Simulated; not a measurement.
# BP (F-43m): B_i (6-fold void), q = 0

How does the lattice of BP (F-43m) respond to B_i (6-fold void) at charge 0, and which states lie at the filling edge? The model is a cell of 54 host atoms with 1 B put in.

Calculated with an electronic-structure code; plane-wave PAW DFT, r2SCAN; relaxation and single points of a defect supercell.

### Step 1. Starting point

The cell holds 55 atoms: 28 B and 27 P. Cell: a = 9.623 Å, b = 9.623 Å, c = 9.623 Å, α = 60.0°, β = 60.0°, γ = 60.0°. It derives from BP (space group F-43m). Nearest the centre at fractional (0.792, 0.125, 0.292): B55 at 0.00 Å, P38 at 1.88 Å, B3 at 1.88 Å, B45 at 1.88 Å, P50 at 1.88 Å, P20 at 1.88 Å, B39 at 1.88 Å, P52 at 2.95 Å.

Coordinates:

```xyz
55
Lattice="0.0000 6.8046 6.8046 6.8046 0.0000 6.8046 6.8046 6.8046 0.0000" Properties=species:S:1:pos:R:3 pbc="T T T"
B     0.0000    0.0000    0.0000
P     3.4023    3.4023    3.4023
B     2.2682    2.2682    0.0000
P     5.6705    5.6705    3.4023
B     4.5364    4.5364    0.0000
P     7.9386    7.9386    3.4023
B     2.2682    0.0000    2.2682
P     5.6705    3.4023    5.6705
B     4.5364    2.2682    2.2682
P     7.9386    5.6705    5.6705
B     6.8046    4.5364    2.2682
P    10.2068    7.9386    5.6705
B     4.5364    0.0000    4.5364
P     7.9386    3.4023    7.9386
B     6.8046    2.2682    4.5364
P    10.2068    5.6705    7.9386
B     9.0727    4.5364    4.5364
P    12.4750    7.9386    7.9386
B     0.0000    2.2682    2.2682
P     3.4023    5.6705    5.6705
B     2.2682    4.5364    2.2682
P     5.6705    7.9386    5.6705
B     4.5364    6.8046    2.2682
P     7.9386   10.2068    5.6705
B     2.2682    2.2682    4.5364
P     5.6705    5.6705    7.9386
B     4.5364    4.5364    4.5364
P     7.9386    7.9386    7.9386
B     6.8046    6.8046    4.5364
P    10.2068   10.2068    7.9386
B     4.5364    2.2682    6.8046
P     7.9386    5.6705   10.2068
B     6.8046    4.5364    6.8046
P    10.2068    7.9386   10.2068
B     9.0727    6.8046    6.8046
P    12.4750   10.2068   10.2068
B     0.0000    4.5364    4.5364
P     3.4023    7.9386    7.9386
B     2.2682    6.8046    4.5364
P     5.6705   10.2068    7.9386
B     4.5364    9.0727    4.5364
P     7.9386   12.4750    7.9386
B     2.2682    4.5364    6.8046
P     5.6705    7.9386   10.2068
B     4.5364    6.8046    6.8046
P     7.9386   10.2068   10.2068
B     6.8046    9.0727    6.8046
P    10.2068   12.4750   10.2068
B     4.5364    4.5364    9.0727
P     7.9386    7.9386   12.4750
B     6.8046    6.8046    9.0727
P    10.2068   10.2068   12.4750
B     9.0727    9.0727    9.0727
P    12.4750   12.4750   12.4750
B     2.8352    7.3716    6.2375
```

Screening for the image-charge correction: ε∞ = 9.31, ε0 = 9.42, computed on the host (DFPT, PBEsol, on the r2SCAN cell), and a cell off the functional's own equilibrium shifts the ionic part.

The cell's shortest repeat is 9.6 Å.

The total moment is held at 1 μB.

### Step 2. Relaxation, r2SCAN

Each atom starts 0.05 Å or so off its site in a random direction: a symmetric start keeps its symmetry, and would miss off-centre moves and Jahn–Teller distortions. Forces are taken on a 2×2×2 shifted mesh. The electron count is odd, so at least one spin is unpaired; this run locks the moment at 1 μB.

q0_M1.relax/input.yaml reads:

```yaml
crystal:
  lattice:
    - [0.0, 2.26818541, 2.26818541]
    - [2.26818541, 0.0, 2.26818541]
    - [2.26818541, 2.26818541, 0.0]
  atoms:
    - { symbol: B, position: [0.0, 0.0, 0.0] }
    - { symbol: P, position: [0.75, 0.75, 0.75] }
  supercell: [3, 3, 3]
  defects:
    - { interstitial: { symbol: B, position: [0.791667, 0.125, 0.291667] } }
basis:
  ecutwfc: 500
  xc_grid: 2
hamiltonian:
  xc: r2scan
  pseudopotentials: { kind: paw, paw: { folder: soft_1 } }
kpoints:
  mp_grid: { grid: [2, 2, 2], shift: [0.5, 0.5, 0.5] }
magnetization:
  spin_polarized: true
  initial_magnetization: 1
  spin_locking: { lock_magnetization: hard }
scf:
  occupations: { method: fixed }
  max_iter: 80
output:
  forces: true
  charged_corrections: { epsilon: 9.31, static_epsilon: 9.42 }
relax:
  f_tol: 0.02
  max_steps: 80
  random_displacement: { amplitude: 0.05, seed: 1396 }
checkpoint:
  write: "../q0_M1.relax.run"
  compress: false
  write_wavefunctions: true
  write_every: 100000
```

Launch:

```bash
> dft run input.yaml --threads 4 --pin off --max-ram 7536MiB --backend cpu --events-out ev --progress --plain --runs-dir out
```

Numbers of over 12 decimals in the logs are rounded to 6 here.

The program printed:

```text
[... repeated set-up lines and file paths are left out, and long positions are rounded to six places ...]
Warning: This run holds its total moment fixed (magnetization.spin_locking.lock_magnetization: hard) and mixes its density by anderson or broyden (scf.mixing.algorithm, typed or taken by auto). [...]
Engine: dft, x86_64-unknown-linux-gnu
Pseudopotentials: kind: paw
Pseudopotential: B, paw, valence charge 3, recommended cutoff 500 eV (meta_gga), soft_1/B.paw
Pseudopotential: P, paw, valence charge 5, recommended cutoff 500 eV (meta_gga), soft_1/P.paw
Functional definition: r2SCAN
  parameter k0 = 0.174
  parameter k1 = 0.065
  parameter a1 = 4.9479
  exchange = r2scan_x(k0 = k0, k1 = k1, a1 = a1)
  correlation = r2scan_c
Crystal: 55 atoms, lattice volume = 630.129 Å³
Basis set: ecut = 500 eV, 16049 PW (Γ), exchange–correlation on 144×144×144 points (8 copies of the dense FFT grid, shifted against one another)
Bands: 165, of which v1, the nominal top of the filled ones, is band 110 counted from 1 (109 counted from 0)
Symmetry: 1 space group operations
k-points: 4 of 8 (time reversal used)
Non-local potential: B, projectors of the file, l = 0: 2, l = 1: 2, l = 2: 1
Non-local potential: P, projectors of the file, l = 0: 2, l = 1: 2, l = 2: 1
PAW form: soft (Blöchl's): semilocal exchange-correlation on the pseudo side does not see the compensation charge
PAW frozen core: B, regenerated for the run's functional (the file was generated under x = pbe(κ = 0.804, μ = 0.219515), c = pbe(β = 0.066725))
PAW frozen core: P, regenerated for the run's functional (the file was generated under x = pbe(κ = 0.804, μ = 0.219515), c = pbe(β = 0.066725))
PAW one-centre angular grid: B, 302 points (default); XC on 223 of its mesh's 2233 points in the sphere
PAW one-centre angular grid: P, 302 points (default); XC on 160 Gauss nodes
Initial density: superposition of atomic densities (chi_scale 0.1, normalization cell)
Starting moments: Σ|m| = 1 μB on 55 of 55 sites
Initial wavefunctions: pseudopotential atomic-orbital guess
Functional: x = r2scan, c = r2scan; τ floored in thin density (d = 2e-4 eV/Å³)
SCF iter   1: F=—  HF=-24908.924122 eV  |F-HF|=—  |Δ(HF+E_count)|=         —  Δρ=4.26e-2 (↑4.26e-2 ↓4.26e-2)  dr2=5.14e1  dr2_τ=1.49e0  dr2_m=2.99e-2  M=1.000 μB ∫|m|=1.001 μB  β_m=1.20  ethr=3.10e-3  ⟨swp⟩=5.8  Hψ=4722  notcnv=0  defer=420
preconditioner: auto → Resta (q_TF=auto, 2.288 Å⁻¹)  ε∞=4.5  [insulator: Δε(μ)=0.165 eV  Ē_g=11.712 eV  n_scr=136 (ndim 8)  ℏωp=21.9 eV  f_vac=0.000  ε∞_Penn≈4.5]
spin=Collinear: Resta preconditioning applied to the charge; magnetization (m = ρ↑ − ρ↓) channel mixes plain (no charge-response kernel on spin).
SCF iter   2: F=—  HF=-24902.107835 eV  |F-HF|=—  |Δ(HF+E_count)|=    6.82e0  Δρ=2.94e-2 (↑2.94e-2 ↓2.94e-2)  dr2=2.28e1  dr2_τ=4.83e-2  dr2_m=3.24e-3  M=1.000 μB ∫|m|=1.085 μB  β_m=1.20  ethr=3.10e-3  ⟨swp⟩=2.8  Hψ=2159  notcnv=0  defer=421  κ⁻¹=1.0e0(r=1)
SCF iter   3: F=—  HF=-24898.718453 eV  |F-HF|=—  |Δ(HF+E_count)|=    3.39e0  Δρ=1.06e-2 (↑1.06e-2 ↓1.06e-2)  dr2=2.65e0  dr2_τ=1.04e-2  dr2_m=1.82e-3  M=1.000 μB ∫|m|=1.189 μB  β_m=1.20  ethr=3.10e-3  ⟨swp⟩=3.2  Hψ=1882  notcnv=0  defer=425  κ⁻¹=6.2e-2(r=2)
SCF iter   4: F=—  HF=-24898.611060 eV  |F-HF|=—  |Δ(HF+E_count)|=   1.07e-1  Δρ=5.46e-3 (↑5.46e-3 ↓5.39e-3)  dr2=7.83e-1  dr2_τ=2.54e-3  dr2_m=2.51e-4  M=1.000 μB ∫|m|=1.169 μB  β_m=1.20  ethr=1.21e-3  ⟨swp⟩=2.2  Hψ=1551  notcnv=0  defer=428  κ⁻¹=9.3e-3(r=3)
SCF iter   5: F=—  HF=-24898.575264 eV  |F-HF|=—  |Δ(HF+E_count)|=   3.58e-2  Δρ=1.29e-3 (↑1.29e-3 ↓1.18e-3)  dr2=4.95e-2  dr2_τ=4.39e-4  dr2_m=5.94e-4  M=1.000 μB ∫|m|=1.129 μB  β_m=1.20  ethr=3.58e-4  ⟨swp⟩=3.4  Hψ=2030  notcnv=0  defer=428  κ⁻¹=3.7e-4(r=4)
SCF iter   6: F=—  HF=-24898.581522 eV  |F-HF|=—  |Δ(HF+E_count)|=   6.26e-3  Δρ=7.81e-4 (↑7.43e-4 ↓7.81e-4)  dr2=1.03e-2  dr2_τ=1.04e-4  dr2_m=1.72e-4  M=1.000 μB ∫|m|=1.160 μB  β_m=1.20  ethr=2.26e-5  ⟨swp⟩=3.5  Hψ=2191  notcnv=0  defer=428  κ⁻¹=1.4e-4(r=5)
SCF iter   7: F=—  HF=-24898.584435 eV  |F-HF|=—  |Δ(HF+E_count)|=   2.91e-3  Δρ=4.04e-4 (↑3.91e-4 ↓4.04e-4)  dr2=1.88e-3  dr2_τ=5.87e-5  dr2_m=1.42e-5  M=1.000 μB ∫|m|=1.151 μB  β_m=1.20  ethr=4.69e-6  ⟨swp⟩=2.5  Hψ=1884  notcnv=0  defer=428  κ⁻¹=3.0e-5(r=6)
SCF iter   8: F=—  HF=-24898.585351 eV  |F-HF|=—  |Δ(HF+E_count)|=   9.16e-4  Δρ=1.79e-4 (↑1.79e-4 ↓1.63e-4)  dr2=3.70e-4  dr2_τ=9.92e-6  dr2_m=7.92e-6  M=1.000 μB ∫|m|=1.145 μB  β_m=1.20  ethr=8.59e-7  ⟨swp⟩=3.0  Hψ=1883  notcnv=0  defer=428  κ⁻¹=7.8e-6(r=7)
SCF iter   9: F=—  HF=-24898.585591 eV  |F-HF|=—  |Δ(HF+E_count)|=   2.40e-4  Δρ=3.39e-5 (↑3.21e-5 ↓3.39e-5)  dr2=2.15e-5  dr2_τ=3.60e-7  dr2_m=1.12e-6  M=1.000 μB ∫|m|=1.146 μB  β_m=1.20  ethr=1.69e-7  ⟨swp⟩=2.0  Hψ=1861  notcnv=0  defer=428  κ⁻¹=1.5e-6(r=8)
SCF iter  10: F=—  HF=-24898.585599 eV  |F-HF|=—  |Δ(HF+E_count)|=   7.27e-6  Δρ=1.33e-5 (↑1.26e-5 ↓1.33e-5)  dr2=3.55e-6  dr2_τ=1.31e-7  dr2_m=7.00e-8  M=1.000 μB ∫|m|=1.147 μB  β_m=1.20  ethr=4.57e-9  ⟨swp⟩=5.4  Hψ=4010  notcnv=0  κ⁻¹=2.5e-7(r=8)
SCF iter  11: F=-24898.585596 eV  HF=-24898.585597 eV  |F-HF|=8.09e-7  |Δ(HF+E_count)|=   1.82e-6  Δρ=6.23e-6 (↑6.23e-6 ↓6.18e-6)  dr2=6.71e-7  dr2_τ=4.46e-8  dr2_m=8.46e-9  M=1.000 μB ∫|m|=1.147 μB  ethr=1.62e-9  ⟨swp⟩=4.0  Hψ=3116  notcnv=0
SCF 1 converged in 11 iterations: F = -24898.585596 eV  dr2 = 6.71e-7
  greatest PAW one-centre occupation: 0.772 electrons in one spin orbital (limit 2), on the P atom at site 31 (counted from 0), in its partial waves of l = 0
relax step   1: F+E_penalty+E_count = -24898.58559606 eV  Δ(F+E_penalty+E_count) = +0.000e0 eV  max|allowed force component| = 2.561e0 eV/Å  Δτ_max = 0.0000 Å  (11 SCF iters, dr2 threshold 1.00e-5 eV, accepted)
[... the SCF cycles and remarks between the steps are left out from here to the last step ...]
relax step   2: F+E_penalty+E_count = -24900.02537033 eV  Δ(F+E_penalty+E_count) = -1.440e0 eV  max|allowed force component| = 1.426e0 eV/Å  Δτ_max = 0.0942 Å  (7 SCF iters, dr2 threshold 1.00e-4 eV, accepted)
relax step   3: F+E_penalty+E_count = -24900.29353802 eV  Δ(F+E_penalty+E_count) = -2.682e-1 eV  max|allowed force component| = 5.718e-1 eV/Å  Δτ_max = 0.2000 Å  (9 SCF iters, dr2 threshold 1.00e-4 eV, accepted)
relax step   4: F+E_penalty+E_count = -24900.33594856 eV  Δ(F+E_penalty+E_count) = -4.241e-2 eV  max|allowed force component| = 3.875e-1 eV/Å  Δτ_max = 0.0605 Å  (6 SCF iters, dr2 threshold 5.26e-5 eV, accepted)
relax step   5: F+E_penalty+E_count = -24900.38229553 eV  Δ(F+E_penalty+E_count) = -4.635e-2 eV  max|allowed force component| = 1.787e-1 eV/Å  Δτ_max = 0.0977 Å  (8 SCF iters, dr2 threshold 2.42e-5 eV, accepted)
relax step   6: F+E_penalty+E_count = -24900.38719080 eV  Δ(F+E_penalty+E_count) = -4.895e-3 eV  max|allowed force component| = 2.552e-2 eV/Å  Δτ_max = 0.0135 Å  (6 SCF iters, dr2 threshold 6.80e-6 eV, accepted)
SCF iter   1: F=—  HF=-24900.387634 eV  |F-HF|=—  |Δ(HF+E_count)|=         —  Δρ=1.39e-4 (↑1.31e-4 ↓1.39e-4)  dr2=4.93e-4  dr2_τ=4.21e-5  dr2_m=4.86e-6  M=1.000 μB ∫|m|=1.122 μB  β_m=1.20  ethr=1.78e-6  ⟨swp⟩=5.0  Hψ=2653  notcnv=0  defer=428
SCF iter   2: F=—  HF=-24900.387640 eV  |F-HF|=—  |Δ(HF+E_count)|=   6.41e-6  Δρ=9.67e-5 (↑9.36e-5 ↓9.67e-5)  dr2=2.34e-4  dr2_τ=3.07e-7  dr2_m=5.37e-7  M=1.000 μB ∫|m|=1.122 μB  β_m=1.20  ethr=2.25e-7  ⟨swp⟩=2.0  Hψ=1731  notcnv=0  defer=428  κ⁻¹=1.0e0(r=1)
SCF iter   3: F=—  HF=-24900.387600 eV  |F-HF|=—  |Δ(HF+E_count)|=   4.00e-5  Δρ=3.85e-5 (↑3.84e-5 ↓3.85e-5)  dr2=3.08e-5  dr2_τ=5.75e-8  dr2_m=3.98e-8  M=1.000 μB ∫|m|=1.122 μB  β_m=1.20  ethr=1.07e-7  ⟨swp⟩=2.5  Hψ=1811  notcnv=0  defer=427  κ⁻¹=1.5e-1(r=2)
SCF iter   4: F=—  HF=-24900.387381 eV  |F-HF|=—  |Δ(HF+E_count)|=   2.19e-4  Δρ=1.38e-5 (↑1.27e-5 ↓1.38e-5)  dr2=3.60e-6  dr2_τ=8.06e-9  dr2_m=4.38e-8  M=1.000 μB ∫|m|=1.122 μB  β_m=1.20  ethr=1.41e-8  ⟨swp⟩=2.5  Hψ=1811  notcnv=0  defer=425  κ⁻¹=5.6e-3(r=3)
SCF iter   5: F=—  HF=-24900.387381 eV  |F-HF|=—  |Δ(HF+E_count)|=   3.47e-7  Δρ=4.80e-6 (↑4.80e-6 ↓4.23e-6)  dr2=3.61e-7  dr2_τ=1.38e-9  dr2_m=8.65e-9  M=1.000 μB ∫|m|=1.122 μB  β_m=1.20  ethr=1.65e-9  ⟨swp⟩=3.0  Hψ=1815  notcnv=0  defer=425  κ⁻¹=5.5e-4(r=4)
SCF iter   6: F=—  HF=-24900.387381 eV  |F-HF|=—  |Δ(HF+E_count)|=   1.09e-7  Δρ=2.35e-6 (↑2.35e-6 ↓2.09e-6)  dr2=8.83e-8  dr2_τ=3.35e-10  dr2_m=1.71e-9  M=1.000 μB ∫|m|=1.122 μB  β_m=1.20  ethr=4.57e-11  ⟨swp⟩=5.0  Hψ=3772  notcnv=0  κ⁻¹=2.5e-4(r=5)
SCF iter   7: F=—  HF=-24900.387381 eV  |F-HF|=—  |Δ(HF+E_count)|=   2.85e-8  Δρ=1.04e-6 (↑1.02e-6 ↓1.04e-6)  dr2=2.21e-8  dr2_τ=8.60e-11  dr2_m=3.70e-10  M=1.000 μB ∫|m|=1.122 μB  β_m=1.20  ethr=4.03e-11  ⟨swp⟩=5.0  Hψ=3136  notcnv=0  κ⁻¹=5.4e-5(r=6)
SCF iter   8: F=-24900.387381 eV  HF=-24900.387381 eV  |F-HF|=4.66e-10  |Δ(HF+E_count)|=   8.68e-9  Δρ=4.11e-7 (↑3.92e-7 ↓4.11e-7)  dr2=3.16e-9  dr2_τ=2.55e-11  dr2_m=1.32e-10  M=1.000 μB ∫|m|=1.122 μB  ethr=1.01e-11  ⟨swp⟩=4.0  Hψ=3089  notcnv=0
SCF 7 converged in 8 iterations: F = -24900.387381 eV  dr2 = 3.16e-9
relax step   7: F+E_penalty+E_count = -24900.38738132 eV  Δ(F+E_penalty+E_count) = -1.905e-4 eV  max|allowed force component| = 1.449e-2 eV/Å  Δτ_max = 0.0065 Å  (8 SCF iters, accepted)
NSCF: frozen V_eff on 4 k-points
the band table was solved once a step of the walk had ended and its energy, with any forces and stress, was formed, with the checks that follow a solve (8056 applications of the Hamiltonian). They found nothing against the state; [...]
iter 1 solved again at ethr=1.44e-12 eV; its pass at ethr=3.10e-3 eV (dr2=3.15e-9 eV) is discarded
SCF iter   1: F=—  HF=-24900.387381 eV  |F-HF|=—  |Δ(HF+E_count)|=         —  Δρ=4.11e-7 (↑3.92e-7 ↓4.11e-7)  dr2=3.15e-9  dr2_τ=2.55e-11  dr2_m=1.31e-10  M=1.000 μB ∫|m|=1.122 μB  β_m=1.20  ethr=1.44e-12  ⟨swp⟩=2.8  Hψ=4548  notcnv=0
SCF iter   2: F=-24900.387381 eV  HF=-24900.387381 eV  |F-HF|=6.11e-10  |Δ(HF+E_count)|=  4.87e-10  Δρ=2.88e-7 (↑2.88e-7 ↓2.88e-7)  dr2=1.75e-9  dr2_τ=8.32e-12  dr2_m=1.22e-11  M=1.000 μB ∫|m|=1.122 μB  ethr=1.44e-12  ⟨swp⟩=2.6  Hψ=2233  notcnv=0
SCF 8 converged in 2 iterations: F = -24900.387381 eV  dr2 = 1.75e-9
NSCF: frozen V_eff on 4 k-points
the band table was solved once a step of the walk had ended and its energy, with any forces and stress, was formed, with the checks that follow a solve (4845 applications of the Hamiltonian). They found nothing against the state; [...]
SCF converged after 2 iterations
Stability not checked: this state was not tested for a lower state beside it, because the mixer in use, unlike msr1, does not test its closes by its own steps (another_mixer; see scf.mixing.algorithm and scf.lower_state_search)
Magnetization: 1.0000 μB (110.0000 up, 109.0000 down)
Absolute magnetization: 1.1243 μB (∫|ρ↑−ρ↓|, with the PAW one-centre terms)
Spin contamination: 0.0091 ħ² per cell (⟨S²⟩ above its minimum at these occupations)
Per-site moments (μB) at R_I (Å): [(0.00342342, 0.796452), (0.00353228, 0.807802), (0.00592354, 0.765275), [... 52 left out ...]
Free energy (F): -24900.387381 eV
Harris-Foulkes:  -24900.387381 eV  (|F-HF|=6.11e-10)
Internal energy: -24900.387381 eV  (E = F + TS)
E sigma→0 (E₀):  -24900.387381 eV
Fermi energy:    10.708068 (↑ 10.875730, ↓ 10.258817) eV
--- Per-component energies (eV) ---
  E_band       = 544.540198
  E_kinetic    = 3320.393489
  E_local      = -1660.447847  (includes V_loc(G=0)·N_el)
  E_nonlocal   = 1057.191329
  E_hartree    = 480.367482
  E_xc         = -2776.299127
  E_vxc        = -2990.597023  (∫ρ·V_xc dr)
  E_paw        = -17511.453610  (= ΣΔE_a)
  E_vpaw       = -278.794965  (= ΣTr[D̂ρ^β])
  E_aug_tail   = 0.000008  (compensation charges beyond the density's cutoff)
  E_vtau       = 136.060215  (kinetic-family band-sum trace: ∫τ·v_τ [+ j·A + Jᵃ·Aᵃ] dr)
  E_ewald      = -7807.169982
  E_core_change = -2.969123  (= ΣΔE_core)
  E_smearing   = -0.000000  (= −TS)
  E_closure    = 0.000000  (closes the sum)
  Σ components = -24900.387381   (vs F -24900.387381, Δ=0.00e0)
--- Forces (eV/Å), atoms counted from 1 ---
  atom   1  B     -0.00002001    -0.00223666     0.00813002
  atom   2  P     -0.00541594     0.00319643    -0.00799944
  atom   3  B     -0.00183098     0.00540323     0.00449142
  [... 16 atoms left out ...]
  atom  20  P     -0.00446514     0.00879559    -0.00477692
  [... 1 atom left out ...]
  atom  22  P      0.00136229     0.00167104    -0.00538647
  [... 15 atoms left out ...]
  atom  38  P     -0.00717944    -0.00427436    -0.00248707
  atom  39  B      0.00387822    -0.00080002     0.01177095
  [... 1 atom left out ...]
  atom  41  B     -0.00052293    -0.00109986     0.00666984
  [... 3 atoms left out ...]
  atom  45  B      0.00952718    -0.00696166     0.00454773
  [... 4 atoms left out ...]
  atom  50  P      0.00898314    -0.00168070    -0.00533349
  [... 1 atom left out ...]
  atom  52  P     -0.00096256     0.00125795    -0.00641173
  [... 2 atoms left out ...]
  atom  55  B     -0.01450040    -0.00386360    -0.01282904
  max |Σ_I F_I| component: 2.04e-3 eV/Å
--- Band table (eV; the first three rows and the last of 8) ---
  k-point 0 ↑: bands = ["-7.1509", "-6.1729", "-5.5898", "-5.2820", [... 157 left out ...] "15.7293", "16.2973", "16.4666", "16.5228"]
  k-point 1 ↑: bands = ["-6.9710", "-6.2789", "-5.9565", "-5.5923", [... 157 left out ...] "15.7592", "15.8558", "15.8852", "15.9359"]
  [... further k-points left out ...]
--- Relaxed structure (7 steps of the walk, 7 accepted, 0 SCFs on fresh bases) ---
  F+E_penalty+E_count = -24900.38738132 eV   max|allowed force component| = 1.449e-2 eV/Å
  atoms:
    - { symbol: B, position: [0.002583, -0.000343, -0.005353] }
    - { symbol: P, position: [0.249602, 0.250361, 0.249671] }
    - { symbol: B, position: [-0.006807, -0.000313, 0.340782] }
    [... 16 atoms left out ...]
    - { symbol: P, position: [0.580905, 0.256183, 0.240169] }
    [... 1 atom left out ...]
    - { symbol: P, position: [0.581019, 0.249209, 0.587905] }
    [... 15 atoms left out ...]
    - { symbol: P, position: [0.922024, 0.255913, 0.240362] }
    - { symbol: B, position: [0.665802, -0.000326, 0.341220] }
    [... 1 atom left out ...]
    - { symbol: B, position: [0.665127, -0.000897, 0.670071] }
    [... 3 atoms left out ...]
    - { symbol: B, position: [0.665733, 0.327092, 0.340921] }
    [... 4 atoms left out ...]
    - { symbol: P, position: [0.922144, 0.914909, 0.240363] }
    [... 1 atom left out ...]
    - { symbol: P, position: [0.915239, 0.915045, 0.587823] }
    [... 2 atoms left out ...]
    - { symbol: B, position: [0.788891, 0.123374, 0.297284] }
```

Wall time 7.7 min (4 threads of Intel Xeon Platinum 8259CL at 2.50GHz (Skylake/Cascade Lake), shared host); peak memory 3.6 GiB; 28 min of CPU time.

Step by step:

```tsv
step	energy less that of the first step (eV)	largest force component (eV/Å)
1	0.0000	2.5610
2	-1.4398	1.4256
3	-1.7079	0.5718
4	-1.7504	0.3875
5	-1.7967	0.1787
6	-1.8016	0.0255
7	-1.8018	0.0145
```

The atoms that moved most (Å, from the sites as typed, ahead of the random displacement, the mean shift of all atoms taken out):

```tsv
atom	dx	dy	dz	length
P20	-0.027	-0.081	0.027	0.090
P50	-0.080	-0.026	0.027	0.088
P38	-0.028	-0.027	0.078	0.087
B39	0.049	0.050	-0.006	0.070
B45	0.007	0.047	-0.047	0.067
B3	0.046	0.007	-0.047	0.066
B43	-0.017	-0.042	0.017	0.048
B7	-0.016	-0.016	0.042	0.048
```

The largest force component ends at 0.0145 eV/Å, within the tolerance of 0.02 eV/Å. The energy fell by 1.80 eV, counted from the randomly displaced start.

Neighbours of B55 at the end:

```tsv
atom	distance (Å)
B39	1.845
B45	1.851
B3	1.855
P20	1.944
P50	1.947
P38	1.950
B41	2.929
P22	2.943
P34	2.943
P52	2.945
P42	2.981
```

(Part 1 of 2 ends here.)

[Logs are printed without paths, hosts, clocks, repeated set-up lines and the standing remarks that a program may print on its own settings, such as how far it seeks lower states.]

[Hosts, paths, dates, database ids (printed as entryN), source tags and the programs' standing remarks are cut or masked in the printed files.]

[A defect's name tells the site on which it was built; relaxed atoms can leave that site.]

[For some hosts the program warned that the k-mesh of the response run may be too coarse for force constants and the static dielectric constant; such warnings are not shown here.]
